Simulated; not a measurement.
## Lu_Sr-I_O in SrO (Fm-3m), charge +2

Aim: the structure, spin and electronic states of Lu_Sr-I_O in SrO (Fm-3m) with charge +2. The model is a cell of 54 host atoms with 1 Sr and 1 O taken out and 1 Lu and 1 I put in.

Main program and level: unnamed code; plane-wave PAW DFT, r2SCAN; relaxation and single points of a defect supercell at fixed charge in a uniform background.

## Step 1: The starting structure

The cell holds 54 atoms: 26 Sr, 26 O, 1 Lu and 1 I. Its edges and angles: a = 10.947 Å, b = 10.947 Å, c = 10.947 Å, α = 60.0°, β = 60.0°, γ = 60.0°. It derives from SrO (space group Fm-3m). Nearest the centre at fractional (0.417, 0.583, 0.583): Lu27 at 1.29 Å, I36 at 1.29 Å, O34 at 2.88 Å, O30 at 2.88 Å, Sr15 at 2.88 Å, Sr11 at 2.88 Å, O52 at 2.88 Å, O48 at 2.88 Å. The cell carries charge +2.

As a file:

```xyz
54
Lattice="0.0000 7.7404 7.7404 7.7404 0.0000 7.7404 7.7404 7.7404 0.0000" Properties=species:S:1:pos:R:3 pbc="T T T"
Sr    2.5801    2.5801    2.5801
O     0.0000    0.0000    0.0000
Sr    5.1603    5.1603    2.5801
O     2.5801    2.5801    0.0000
Sr    7.7404    7.7404    2.5801
O     5.1603    5.1603    0.0000
Sr    5.1603    2.5801    5.1603
O     2.5801    0.0000    2.5801
Sr    7.7404    5.1603    5.1603
O     5.1603    2.5801    2.5801
Sr   10.3205    7.7404    5.1603
O     7.7404    5.1603    2.5801
Sr    7.7404    2.5801    7.7404
O     5.1603    0.0000    5.1603
Sr   10.3205    5.1603    7.7404
O     7.7404    2.5801    5.1603
Sr   12.9007    7.7404    7.7404
O    10.3205    5.1603    5.1603
Sr    2.5801    5.1603    5.1603
O     0.0000    2.5801    2.5801
Sr    5.1603    7.7404    5.1603
O     2.5801    5.1603    2.5801
Sr    7.7404   10.3205    5.1603
O     5.1603    7.7404    2.5801
Sr    5.1603    5.1603    7.7404
O     2.5801    2.5801    5.1603
Lu    7.7404    7.7404    7.7404
O     5.1603    5.1603    5.1603
Sr   10.3205   10.3205    7.7404
O     7.7404    7.7404    5.1603
Sr    7.7404    5.1603   10.3205
O     5.1603    2.5801    7.7404
Sr   10.3205    7.7404   10.3205
O     7.7404    5.1603    7.7404
Sr   12.9007   10.3205   10.3205
I    10.3205    7.7404    7.7404
Sr    2.5801    7.7404    7.7404
O     0.0000    5.1603    5.1603
Sr    5.1603   10.3205    7.7404
O     2.5801    7.7404    5.1603
Sr    7.7404   12.9007    7.7404
O     5.1603   10.3205    5.1603
Sr    5.1603    7.7404   10.3205
O     2.5801    5.1603    7.7404
Sr    7.7404   10.3205   10.3205
O     5.1603    7.7404    7.7404
Sr   10.3205   12.9007   10.3205
O     7.7404   10.3205    7.7404
Sr    7.7404    7.7404   12.9007
O     5.1603    5.1603   10.3205
Sr   10.3205   10.3205   12.9007
O     7.7404    7.7404   10.3205
Sr   12.9007   12.9007   12.9007
O    10.3205   10.3205   10.3205
```

Known beforehand: the electronic dielectric constant, 3.86, and the static one, 21.43, computed on the host (DFPT, PBEsol, on the r2SCAN cell), and a cell off the functional's own equilibrium shifts the ionic part.

The cell's shortest repeat is 10.9 Å.

## Step 2: Geometry, r2SCAN

Random displacements of about 0.05 Å break the site symmetry at the start, so that the relaxation can reach a distorted minimum if there is one. Forces are taken at one point at (¼, ¼, ¼). The cell holds 2 electrons fewer than the neutral one, with a uniform background that keeps it neutral on the whole.

The input, qp2.relax/input.yaml:

```yaml
crystal:
  lattice:
    - [0.0, 2.58013597, 2.58013597]
    - [2.58013597, 0.0, 2.58013597]
    - [2.58013597, 2.58013597, 0.0]
  atoms:
    - { symbol: Sr, position: [0.5, 0.5, 0.5] }
    - { symbol: O, position: [0.0, 0.0, 0.0] }
  supercell: [3, 3, 3]
  defects:
    - { substitution: { at: 26, symbol: Lu } }
    - { substitution: { at: 35, symbol: I } }
total_charge: 2
basis:
  ecutwfc: 500
  xc_grid: 2
hamiltonian:
  xc: r2scan
  pseudopotentials: { kind: paw, paw: { folder: soft_1 } }
kpoints:
  mp_grid: { grid: [1, 1, 1], shift: [0.25, 0.25, 0.25] }
scf:
  occupations: { method: fixed }
  max_iter: 60
output:
  forces: true
  charged_corrections:
    epsilon: 3.86
    static_epsilon: 21.43
    defect_position: [0.416667, 0.583333, 0.583333]
relax:
  f_tol: 0.02
  max_steps: 80
  random_displacement: { amplitude: 0.05, seed: 6295 }
checkpoint:
  write: "../qp2.relax.run"
  compress: false
  write_wavefunctions: true
  write_every: 100000
```

Command:

```console
$ dft run input.yaml --threads 4 --pin off --max-ram 15073MiB --backend cpu --events-out ev --progress --plain --runs-dir out
```

Numbers of over 12 decimals in the logs are rounded to 6 here.

Output:

```text
[... repeated set-up lines and file paths are left out, and long positions are rounded to six places ...]
Engine: dft, aarch64-unknown-linux-gnu
Pseudopotentials: kind: paw
Pseudopotential: Sr, paw, valence charge 10, recommended cutoff 500 eV (meta_gga), soft_1/Sr.paw
Pseudopotential: O, paw, valence charge 6, recommended cutoff 500 eV (meta_gga), soft_1/O.paw
Pseudopotential: Lu, paw, valence charge 25, recommended cutoff 500 eV (meta_gga), soft_1/Lu.paw
Pseudopotential: I, paw, valence charge 17, recommended cutoff 500 eV (meta_gga), soft_1/I.paw
Functional definition: r2SCAN
  parameter k0 = 0.174
  parameter k1 = 0.065
  parameter a1 = 4.9479
  exchange = r2scan_x(k0 = k0, k1 = k1, a1 = a1)
  correlation = r2scan_c
Crystal: 54 atoms, lattice volume = 927.516 Å³
Basis set: ecut = 500 eV, 23505 PW (Γ), exchange–correlation on 160×160×160 points (8 copies of the dense FFT grid, shifted against one another)
Bands: 282, of which v1, the nominal top of the filled ones, is band 228 counted from 1 (227 counted from 0)
Symmetry: 1 space group operations
k-points: 1
Non-local potential: Sr, projectors of the file, l = 0: 3, l = 1: 2, l = 2: 2
Non-local potential: O, projectors of the file, l = 0: 2, l = 1: 2, l = 2: 1
Non-local potential: Lu, projectors of the file, l = 0: 3, l = 1: 2, l = 2: 2, l = 3: 3
Non-local potential: I, projectors of the file, l = 0: 2, l = 1: 2, l = 2: 2, l = 3: 1
PAW form: soft (Blöchl's): semilocal exchange-correlation on the pseudo side does not see the compensation charge
PAW frozen core: Sr, regenerated for the run's functional (the file was generated under x = pbe(κ = 0.804, μ = 0.219515), c = pbe(β = 0.066725))
PAW frozen core: O, regenerated for the run's functional (the file was generated under x = pbe(κ = 0.804, μ = 0.219515), c = pbe(β = 0.066725))
PAW frozen core: Lu, regenerated for the run's functional (the file was generated under x = pbe(κ = 0.804, μ = 0.219515), c = pbe(β = 0.066725))
PAW frozen core: I, regenerated for the run's functional (the file was generated under x = pbe(κ = 0.804, μ = 0.219515), c = pbe(β = 0.066725))
PAW one-centre angular grid: Sr, 302 points (default); XC on 160 Gauss nodes
PAW one-centre angular grid: O, 302 points (default); XC on 160 Gauss nodes
PAW one-centre angular grid: Lu, 974 points (default); XC on 160 Gauss nodes
PAW one-centre angular grid: I, 590 points (default); XC on 160 Gauss nodes
Initial density: superposition of atomic densities (chi_scale 0.1, normalization cell, long waves kept (reshape's long-wave potential 0.05 eV rms))
Initial wavefunctions: pseudopotential atomic-orbital guess
Functional: x = r2scan, c = r2scan; τ floored in thin density (d = 2e-4 eV/Å³)
SCF iter   1: F=—  HF=-129592.832488 eV  |F-HF|=—  |Δ(HF+E_count)|=         —  Δρ=7.52e-2  dr2=4.56e1  dr2_τ=2.24e0  ethr=3.10e-3  ⟨swp⟩=7.0  Hψ=1078  notcnv=0  defer=52
preconditioner: auto → Resta (q_TF=auto, 2.424 Å⁻¹)  ε∞=3.4  [insulator: Δε(μ)=1.975 eV  Ē_g=15.435 eV  n_scr=228 (ndim 8)  ℏωp=24.0 eV  f_vac=0.000  ε∞_Penn≈3.4]
SCF iter   2: F=—  HF=-129589.684911 eV  |F-HF|=—  |Δ(HF+E_count)|=    3.15e0  Δρ=3.06e-2  dr2=1.20e1  dr2_τ=1.27e0  ethr=3.10e-3  ⟨swp⟩=4.0  Hψ=544  notcnv=0  defer=52
SCF iter   3: F=—  HF=-129588.818665 eV  |F-HF|=—  |Δ(HF+E_count)|=   8.66e-1  Δρ=1.71e-2  dr2=3.04e0  dr2_τ=1.61e-1  ethr=2.64e-3  ⟨swp⟩=3.0  Hψ=398  notcnv=0  defer=51
SCF iter   4: F=—  HF=-129589.799426 eV  |F-HF|=—  |Δ(HF+E_count)|=   9.81e-1  Δρ=1.22e-2  dr2=1.04e0  dr2_τ=9.44e-2  ethr=6.67e-4  ⟨swp⟩=4.0  Hψ=709  notcnv=0  defer=52
SCF iter   5: F=—  HF=-129589.385083 eV  |F-HF|=—  |Δ(HF+E_count)|=   4.14e-1  Δρ=3.92e-3  dr2=1.14e-1  dr2_τ=6.70e-3  ethr=2.29e-4  ⟨swp⟩=6.0  Hψ=721  notcnv=0  defer=52
SCF iter   6: F=—  HF=-129589.412968 eV  |F-HF|=—  |Δ(HF+E_count)|=   2.79e-2  Δρ=1.20e-3  dr2=1.24e-2  dr2_τ=1.19e-3  ethr=2.51e-5  ⟨swp⟩=3.0  Hψ=535  notcnv=0  defer=52
SCF iter   7: F=—  HF=-129589.414022 eV  |F-HF|=—  |Δ(HF+E_count)|=   1.05e-3  Δρ=4.40e-4  dr2=1.50e-3  dr2_τ=2.32e-4  ethr=2.72e-6  ⟨swp⟩=3.0  Hψ=428  notcnv=0  defer=52
SCF iter   8: F=—  HF=-129589.416009 eV  |F-HF|=—  |Δ(HF+E_count)|=   1.99e-3  Δρ=1.32e-4  dr2=9.98e-5  dr2_τ=1.21e-5  ethr=3.29e-7  ⟨swp⟩=2.0  Hψ=462  notcnv=0  defer=52
SCF iter   9: F=—  HF=-129589.416139 eV  |F-HF|=—  |Δ(HF+E_count)|=   1.30e-4  Δρ=7.29e-5  dr2=4.23e-5  dr2_τ=4.36e-6  ethr=2.19e-8  ⟨swp⟩=2.0  Hψ=460  notcnv=0  defer=52
SCF iter  10: F=—  HF=-129589.416137 eV  |F-HF|=—  |Δ(HF+E_count)|=   2.21e-6  Δρ=4.27e-5  dr2=1.45e-5  dr2_τ=1.76e-6  ethr=9.27e-9  ⟨swp⟩=2.0  Hψ=460  notcnv=0  defer=52
SCF iter  11: F=-129589.416134 eV  HF=-129589.416134 eV  |F-HF|=5.57e-8  |Δ(HF+E_count)|=   2.38e-6  Δρ=8.02e-6  dr2=4.28e-7  dr2_τ=6.17e-8  ethr=2.19e-9  ⟨swp⟩=5.0  Hψ=858  notcnv=0
SCF 1 converged in 11 iterations: F = -129589.416134 eV  dr2 = 4.28e-7
  greatest PAW one-centre occupation: 0.999 electrons in one spin orbital (limit 2), on the I atom at site 35 (counted from 0), in its partial waves of l = 2
relax step   1: F+E_penalty+E_count = -129589.41613420 eV  Δ(F+E_penalty+E_count) = +0.000e0 eV  max|allowed force component| = 8.286e0 eV/Å  Δτ_max = 0.0000 Å  (11 SCF iters, dr2 threshold 1.00e-5 eV, accepted)
[... the SCF cycles and remarks between the steps are left out from here to the last step ...]
relax step   2: F+E_penalty+E_count = -129595.82106438 eV  Δ(F+E_penalty+E_count) = -6.405e0 eV  max|allowed force component| = 3.421e0 eV/Å  Δτ_max = 0.1950 Å  (7 SCF iters, dr2 threshold 1.00e-4 eV, accepted)
relax step   3: F+E_penalty+E_count = -129597.56359401 eV  Δ(F+E_penalty+E_count) = -1.743e0 eV  max|allowed force component| = 2.524e0 eV/Å  Δτ_max = 0.1742 Å  (7 SCF iters, dr2 threshold 1.00e-4 eV, accepted)
relax step   4: F+E_penalty+E_count = -129598.18590870 eV  Δ(F+E_penalty+E_count) = -6.223e-1 eV  max|allowed force component| = 2.244e-1 eV/Å  Δτ_max = 0.1552 Å  (7 SCF iters, dr2 threshold 1.00e-4 eV, accepted)
relax step   5: F+E_penalty+E_count = -129598.19918684 eV  Δ(F+E_penalty+E_count) = -1.328e-2 eV  max|allowed force component| = 1.447e-1 eV/Å  Δτ_max = 0.0294 Å  (7 SCF iters, dr2 threshold 3.15e-6 eV, accepted)
relax step   6: F+E_penalty+E_count = -129598.20688858 eV  Δ(F+E_penalty+E_count) = -7.702e-3 eV  max|allowed force component| = 4.284e-2 eV/Å  Δτ_max = 0.0137 Å  (7 SCF iters, dr2 threshold 1.31e-6 eV, accepted)
SCF iter   1: F=—  HF=-129598.204769 eV  |F-HF|=—  |Δ(HF+E_count)|=         —  Δρ=1.79e-4  dr2=3.09e-4  dr2_τ=2.53e-3  ethr=1.55e-6  ⟨swp⟩=6.0  Hψ=596  notcnv=0  defer=52
SCF iter   2: F=—  HF=-129598.205357 eV  |F-HF|=—  |Δ(HF+E_count)|=   5.88e-4  Δρ=8.13e-5  dr2=5.84e-5  dr2_τ=3.54e-6  ethr=6.77e-8  ⟨swp⟩=2.0  Hψ=532  notcnv=0  defer=52
SCF iter   3: F=—  HF=-129598.207084 eV  |F-HF|=—  |Δ(HF+E_count)|=   1.73e-3  Δρ=3.45e-5  dr2=7.35e-6  dr2_τ=9.39e-7  ethr=1.28e-8  ⟨swp⟩=2.0  Hψ=455  notcnv=0  defer=52
SCF iter   4: F=—  HF=-129598.207086 eV  |F-HF|=—  |Δ(HF+E_count)|=   1.80e-6  Δρ=1.97e-5  dr2=2.67e-6  dr2_τ=3.32e-7  ethr=1.61e-9  ⟨swp⟩=2.0  Hψ=463  notcnv=0  defer=52
SCF iter   5: F=—  HF=-129598.207085 eV  |F-HF|=—  |Δ(HF+E_count)|=   3.53e-7  Δρ=4.09e-6  dr2=1.33e-7  dr2_τ=2.14e-8  ethr=5.85e-10  ⟨swp⟩=2.0  Hψ=463  notcnv=0  defer=52
SCF iter   6: F=-129598.207085 eV  HF=-129598.207085 eV  |F-HF|=5.79e-8  |Δ(HF+E_count)|=   4.02e-8  Δρ=2.46e-6  dr2=4.29e-8  dr2_τ=5.42e-9  ethr=2.19e-11  ⟨swp⟩=5.0  Hψ=1049  notcnv=0
SCF 7 converged in 6 iterations: F = -129598.207085 eV  dr2 = 4.29e-8
relax step   7: F+E_penalty+E_count = -129598.20708511 eV  Δ(F+E_penalty+E_count) = -1.965e-4 eV  max|allowed force component| = 1.254e-2 eV/Å  Δτ_max = 0.0062 Å  (6 SCF iters, accepted)
NSCF: frozen V_eff on 1 k-points
the band table was solved once a step of the walk had ended and its energy, with any forces and stress, was formed, with the checks that follow a solve (1521 applications of the Hamiltonian). They found nothing against the state; [...]
iter 1 solved again at ethr=9.44e-12 eV; its pass at ethr=3.10e-3 eV (dr2=4.30e-8 eV) is discarded
SCF iter   1: F=—  HF=-129598.207085 eV  |F-HF|=—  |Δ(HF+E_count)|=         —  Δρ=2.46e-6  dr2=4.29e-8  dr2_τ=5.42e-9  ethr=9.44e-12  ⟨swp⟩=2.0  Hψ=819  notcnv=0
SCF iter   2: F=-129598.207085 eV  HF=-129598.207085 eV  |F-HF|=2.21e-8  |Δ(HF+E_count)|=   3.17e-9  Δρ=1.50e-6  dr2=1.64e-8  dr2_τ=2.08e-9  ethr=9.40e-12  ⟨swp⟩=5.0  Hψ=1021  notcnv=0
SCF 8 converged in 2 iterations: F = -129598.207085 eV  dr2 = 1.64e-8
NSCF: frozen V_eff on 1 k-points
the band table was solved once a step of the walk had ended and its energy, with any forces and stress, was formed, with the checks that follow a solve (1014 applications of the Hamiltonian). They found nothing against the state; [...]
SCF converged after 2 iterations
Free energy (F): -129598.207085 eV
Harris-Foulkes:  -129598.207085 eV  (|F-HF|=2.21e-8)
Internal energy: -129598.207085 eV  (E = F + TS)
E sigma→0 (E₀):  -129598.207085 eV
Fermi energy:    8.025661 eV
--- Per-component energies (eV) ---
  E_band       = -2104.444151
  E_kinetic    = 11116.935016
  E_local      = -34185.155522  (includes V_loc(G=0)·N_el)
  E_nonlocal   = 8177.787339
  E_hartree    = 11130.815110
  E_xc         = -6487.467218
  E_vxc        = -7561.637789  (∫ρ·V_xc dr)
  E_paw        = -87018.382202  (= ΣΔE_a)
  E_vpaw       = -2346.523527  (= ΣTr[D̂ρ^β])
  E_aug_tail   = 0.006234  (compensation charges beyond the density's cutoff)
  E_vtau       = 432.521781  (kinetic-family band-sum trace: ∫τ·v_τ [+ j·A + Jᵃ·Aᵃ] dr)
  E_ewald      = -32328.864627
  E_core_change = -3.881215  (= ΣΔE_core)
  E_smearing   = -0.000000  (= −TS)
  E_closure    = 0.000000  (closes the sum)
  E_deformation_potential = 38.051539  (in the stress; not in F)
  Σ components = -129598.207085   (vs F -129598.207085, Δ=0.00e0)
--- Forces (eV/Å), atoms counted from 1 ---
  atom   1  Sr     0.00130905     0.00000860     0.00075576
  atom   2  O      0.00188513     0.00018391    -0.00068418
  [... 8 atoms left out ...]
  atom  11  Sr    -0.00266280    -0.00003947     0.00207938
  [... 3 atoms left out ...]
  atom  15  Sr    -0.00226154     0.00382924     0.00003200
  [... 11 atoms left out ...]
  atom  27  Lu     0.00125732     0.00070078    -0.00011100
  [... 1 atom left out ...]
  atom  29  Sr    -0.00108478    -0.00014296     0.00004296
  atom  30  O     -0.00169805    -0.00000310     0.00279361
  [... 2 atoms left out ...]
  atom  33  Sr    -0.00084859     0.00001554    -0.00174578
  atom  34  O     -0.00093025     0.00290244    -0.00059528
  [... 1 atom left out ...]
  atom  36  I     -0.01261715     0.00000866     0.00014322
  [... 11 atoms left out ...]
  atom  48  O      0.00048944    -0.00203243    -0.00043934
  [... 3 atoms left out ...]
  atom  52  O      0.00130528    -0.00027070    -0.00074103
  [... 2 atoms left out ...]
  max |Σ_I F_I| component: 4.14e-3 eV/Å
--- Charged-cell corrections in eV (Makov–Payne, q = +2.000 e, ε = 21.430) ---
  F (periodic)     = -129598.207085  (uncorrected; the corrections below are reported, never added to it)
  E_corr1          = +0.398008  (monopole, q²α_M/2εL)
  F Makov-Payne    = -129597.809077  (F + E_corr1; no measured alignment; for a localised charge, not one spread in a band: unchecked)
  no potential alignment in this run, which stands beside a crystal: run the host's input off dft write-host-input, and read the two finished runs by dft place-levels (neither reads a slab, a wire or a sheet, whose cell leaves a vacuum)
--- Band table (eV) ---
  k-point 0: bands = ["-46.8481", "-37.1891", "-37.1740", "-37.1587", [... 274 left out ...] "15.9219", "15.9395", "16.0114", "16.1110"]
--- Relaxed structure (7 steps of the walk, 7 accepted, 0 SCFs on fresh bases) ---
  F+E_penalty+E_count = -129598.20708511 eV   max|allowed force component| = 1.254e-2 eV/Å
  atoms:
    - { symbol: Sr, position: [0.169460, 0.166096, 0.166535] }
    - { symbol: O, position: [-0.004316, 0.004368, 0.004762] }
    [... 8 atoms left out ...]
    - { symbol: Sr, position: [0.144742, 0.480736, 0.855844] }
    [... 3 atoms left out ...]
    - { symbol: Sr, position: [0.144729, 0.855420, 0.481147] }
    [... 11 atoms left out ...]
    - { symbol: Lu, position: [0.521282, 0.478966, 0.479376] }
    [... 1 atom left out ...]
    - { symbol: Sr, position: [0.519160, 0.480871, 0.855794] }
    - { symbol: O, position: [0.354521, 0.346445, 0.646016] }
    [... 2 atoms left out ...]
    - { symbol: Sr, position: [0.519183, 0.855380, 0.481279] }
    - { symbol: O, position: [0.354525, 0.645612, 0.346832] }
    [... 1 atom left out ...]
    - { symbol: I, position: [0.337972, 0.662049, 0.662441] }
    [... 11 atoms left out ...]
    - { symbol: O, position: [0.653623, 0.346430, 0.645606] }
    [... 3 atoms left out ...]
    - { symbol: O, position: [0.653616, 0.645169, 0.346848] }
    [... 2 atoms left out ...]
```

Elapsed: 2.6 min, on 4 threads of Arm Neoverse V2, shared host; peak memory 2.4 GiB; 9.9 min of CPU time.

Step by step:

| step | energy less that of the first step (eV) | largest force component (eV/Å) |
| --- | --- | --- |
| 1 | 0.0000 | 8.2857 |
| 2 | -6.4049 | 3.4214 |
| 3 | -8.1475 | 2.5238 |
| 4 | -8.7698 | 0.2244 |
| 5 | -8.7831 | 0.1447 |
| 6 | -8.7908 | 0.0428 |
| 7 | -8.7910 | 0.0125 |

The atoms that moved most (Å, from the sites as typed, ahead of the random displacement, the mean shift of all atoms taken out):

| atom | dx | dy | dz | length |
| --- | --- | --- | --- | --- |
| Sr15 | 0.030 | -0.319 | 0.001 | 0.321 |
| Sr11 | 0.030 | 0.001 | -0.319 | 0.321 |
| Sr33 | 0.030 | 0.000 | 0.319 | 0.320 |
| Sr29 | 0.030 | 0.319 | 0.000 | 0.320 |
| Lu27 | -0.318 | 0.001 | 0.002 | 0.318 |
| Sr17 | 0.293 | -0.001 | -0.001 | 0.293 |
| O52 | -0.057 | 0.000 | -0.268 | 0.274 |
| O48 | -0.057 | -0.268 | 0.000 | 0.274 |

The largest force component ends at 0.0125 eV/Å, within the tolerance of 0.02 eV/Å. The energy fell by 8.79 eV, counted from the randomly displaced start.

The atoms nearest to the centre after the run:

| atom | distance (Å) |
| --- | --- |
| I36 | 1.222 |
| Lu27 | 1.613 |
| O34 | 2.676 |
| O30 | 2.679 |
| O52 | 2.679 |
| O48 | 2.682 |
| Sr15 | 3.180 |
| Sr11 | 3.183 |
| Sr33 | 3.184 |
| Sr29 | 3.187 |

(Part 1 of 2 ends here.)

[Logs are printed without paths, hosts, clocks, repeated set-up lines and the standing remarks that a program may print on its own settings, such as how far it seeks lower states.]

[Hosts, paths, dates, database ids (printed as entryN), source tags and the programs' standing remarks are cut or masked in the printed files.]

[A defect's name tells the site on which it was built; relaxed atoms can leave that site.]

[For some hosts the program warned that the k-mesh of the response run may be too coarse for force constants and the static dielectric constant; such warnings are not shown here.]
